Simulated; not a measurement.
# Collinear magnetic orders of GdIn, part 2 of 2

A self-consistent run ends on one state, which hangs on the start. Several orders of GdIn are therefore started and their energies compared.

Plane-wave spin-polarised DFT; first run at PBEsol with U = 6 eV on Gd f; each input names its own settings.

So far, largest site moment (μB): step 2 (start 1: ferro +) 7.22; step 3 (start 2: antiferro q=(0,1/2,0) +−) 7.29; step 4 (run 3 (antiferro q=(1/2,1/2,1/2) +−)) 7.16; step 5 (start 4: antiferro q=(1/2,1/2,0) +−) 7.25.

**6. Start 5: antiferro q=(0,1/2,1/2) +−**

Level of this step: PBEsol with U = 6 eV on Gd f; plane-wave spin-polarised DFT, collinear, default PAW files, self-consistent single point.

The cell is doubled to 4 atoms to hold this order.

This run holds the same structure in another cell (a 7.660 → 3.830 Å, b 5.416 → 7.660 Å, c 3.640 → 5.284 Å, α 90.0 → 43.5°, γ 45.0 → 90.0°).

Input file input.yaml:

```yaml
crystal:
  lattice:
    - [3.83, 0.0, 0.0]
    - [0.0, 7.66, 0.0]
    - [0.0, 3.83, 3.64]
  atoms:
    - { symbol: Gd, position: [0.0, 0.0, 0.0], spin: 7.0 }
    - { symbol: Gd, position: [0.0, 0.5, 0.0], spin: -7.0 }
    - { symbol: In, position: [0.5, 0.0, 0.5] }
    - { symbol: In, position: [0.5, 0.5, 0.5] }
magnetization:
  spin_polarized: true
kpoints:
  mp_grid: { grid: [10, 5, 10] }
hamiltonian:
  xc: pbesol
  hubbard: { sites: [{ species: Gd, l: f, u_eff: 6.0 }] }
scf:
  occupations: { method: fermi_dirac, width: 0.1 }
  lower_state_search: "off"
checkpoint:
  write: ground.run
  compress: false
  write_wavefunctions: false
  write_every: 100000
```

Started as:

```bash
$ dft run input.yaml --threads 4 --pin off --max-ram 8192MiB --backend cpu --events-out ev --progress --plain --runs-dir out
```

Numbers of over 12 decimals in the logs are rounded to 6 here.

Output:

```text
[...]
Crystal: 4 atoms, lattice volume = 106.790 Å³
Basis set: ecut = 420 eV, 2085 PW (Γ)
Bands: 46, of which v1, the nominal top of the filled ones, is band 31 counted from 1 (30 counted from 0)
Symmetry: 8 space group operations
[...]
k-points: 108 of 500
[...]
Starting moments: Σ|m| = 14 μB on 2 of 4 sites
[...]
Per-site moments (μB) at R_I (Å): [(7.204273, 1.345967), (-7.204273, 1.345967), (-4.324110010150487e-16, 1.345967), (4.1424562212563065e-16, 1.345967)]
Free energy (F): -29508.592880 eV
[...]
Internal energy: -29508.524092 eV  (E = F + TS)
E sigma→0 (E₀):  -29508.558486 eV
Entropy (-TS):   -0.068788 eV (-17.197 meV/atom)
Fermi energy:    12.795677 eV
[...]
Occupation matrices written to <dir>
[key lines of the parts left out:]
SCF converged after 17 iterations
Magnetization: 0.0000 μB (31.0000 up, 31.0000 down)
```

The job ended after 18 s (4 threads of Arm Neoverse V1, shared host; peak memory 1.1 GiB; 70 s of CPU time).

The run ends antiferromagnetic, with moments up to 7.20 μB, 1.67 meV an atom above the first run in free energy.

**7. Start 6: antiferro q=(0,0,1/2) +−**

This order needs a doubled cell of 4 atoms.

This run holds the same structure in another cell (b 7.660 → 3.830 Å, c 5.284 → 7.280 Å, α 43.5 → 90.0°).

input.yaml, the sections that differ from step 6:

```yaml
crystal:
  lattice:
    - [3.83, 0.0, 0.0]
    - [0.0, 3.83, 0.0]
    - [0.0, 0.0, 7.28]
  atoms:
    - { symbol: Gd, position: [0.0, 0.0, 0.0], spin: 7.0 }
    - { symbol: Gd, position: [0.0, 0.0, 0.5], spin: -7.0 }
    - { symbol: In, position: [0.5, 0.5, 0.25] }
    - { symbol: In, position: [0.5, 0.5, 0.75] }
kpoints:
  mp_grid: { grid: [10, 10, 5] }
# magnetization, hamiltonian, scf, checkpoint: as in step 6
```

Output:

```text
[...]
Crystal: 4 atoms, lattice volume = 106.790 Å³
Basis set: ecut = 420 eV, 2089 PW (Γ)
Bands: 46, of which v1, the nominal top of the filled ones, is band 31 counted from 1 (30 counted from 0)
Symmetry: 16 space group operations
[...]
k-points: 63 of 500
[...]
Starting moments: Σ|m| = 14 μB on 2 of 4 sites
[...]
Per-site moments (μB) at R_I (Å): [(7.259888, 1.345967), (-7.259888, 1.345967), (6.170972005331298e-16, 1.345967), (-6.2479720849628165e-16, 1.345967)]
Free energy (F): -29508.634902 eV
[...]
Internal energy: -29508.567027 eV  (E = F + TS)
E sigma→0 (E₀):  -29508.600964 eV
Entropy (-TS):   -0.067874 eV (-16.969 meV/atom)
Fermi energy:    12.792724 eV
[...]
Occupation matrices written to <dir>
[key lines of the parts left out:]
SCF converged after 12 iterations
Magnetization: 0.0000 μB (31.0000 up, 31.0000 down)
```

It took 7.5 s on 4 threads; peak memory 0.82 GiB; 28 s of CPU time.

The run ends antiferromagnetic, with moments up to 7.26 μB, 8.84 meV an atom below the first run in free energy.

**8. The states side by side**

Lowest of the starts tried; no proof of the ground state. Ranking, by row:

```tsv
typed order	final state	order kept	energy over the lowest (meV an atom)	energy (meV a magnetic atom)	largest moment (μB)	net moment (μB a cell)	atoms
antiferro q=(0,1/2,0) +-	antiferromagnetic	yes	0	0	7.287	0	4
antiferro q=(0,0,1/2) +-	antiferromagnetic	yes	4.671	9.342	7.26	0	4
antiferro q=(1/2,1/2,0) +-	antiferromagnetic	yes	7.836	15.67	7.255	0	4
ferro +	ferromagnetic	yes	13.51	27.02	7.216	7.354	2
antiferro q=(0,1/2,1/2) +-	antiferromagnetic	yes	15.18	30.35	7.204	0	4
antiferro q=(1/2,1/2,1/2) +-	antiferromagnetic	yes	18.86	37.73	7.165	0	4
```

**9. Check by the couplings**

Couplings from a run on the lowest state (constrained moments), for some of the shells:

```tsv
pair	distance (Å)	mean J (meV)	range within the shell (meV)
Gd–Gd	3.64	3.86	0
Gd–Gd	3.83	1.58	0.20
Gd–Gd	5.28	-1.13	0.097
Gd–Gd	5.42	-0.872	0
Gd–Gd	6.53	-0.863	0
Gd–Gd	7.28	0.553	0
Gd–Gd	7.66	0.138	0.20
Gd–Gd	8.23	-0.182	0
```

With E = −Σ J e·e over ordered pairs, summed pair by pair out to 11.49 Å, the orders cost (meV a magnetic atom):

```tsv
typed order	self-consistent	from the couplings
antiferro q=(0,1/2,0) +-	0.0	0.0
antiferro q=(0,0,1/2) +-	9.3	8.7
antiferro q=(1/2,1/2,0) +-	15.7	16.3
ferro +	27.0	26.0
antiferro q=(0,1/2,1/2) +-	30.4	28.9
antiferro q=(1/2,1/2,1/2) +-	37.7	33.8
```

**10. What came out**

```
lowest state found                : antiferromagnetic (typed antiferro q=(0,1/2,0) +−)
largest site moment in that state : 7.29 μB
net moment a cell in that state   : 0 μB
next state                        : antiferromagnetic, 9.34 meV a magnetic atom higher
```

Of the runs that finished, the antiferromagnetic state from the start «antiferro q=(0,1/2,0) +−» lies lowest, with moments up to 7.29 μB, 9.3 meV a magnetic atom below the next, another antiferromagnetic state. The moments on Gd change by no more than 2 % between the orders, so they keep their size. The couplings rank the orders as the self-consistent runs do; the largest miss is 3.94 meV, on an order at 37.7 meV.

To bear in mind: Only free energies at a smearing of 0.1 eV are compared; with states at the Fermi level the differences shift at zero width. Only the starts of this study were tried; further patterns, canted and longer-period orders are not in the ranking. The cell is a database entry; whether it is the phase that this substance takes at low temperature was not checked, so the results belong to this structure alone. The program's own search for lower states was off in the run that this rests on. The 4f shell is half filled, so it carries no orbital moment to first order.

[Logs and program files are shortened in this print: banners, set-up blocks, solver, clock and traceback lines can be left out without a mark of their own.]

[Logs are printed without paths, hosts, clocks, repeated set-up lines and the standing remarks that a program may print on its own settings, such as how far it seeks lower states.]

[Hosts, paths, dates, database ids (printed as entryN), source tags and the programs' standing remarks are cut or masked in the printed files.]

[Where a cell is said to come from a database of computed structures, the database is the Materials Project.]
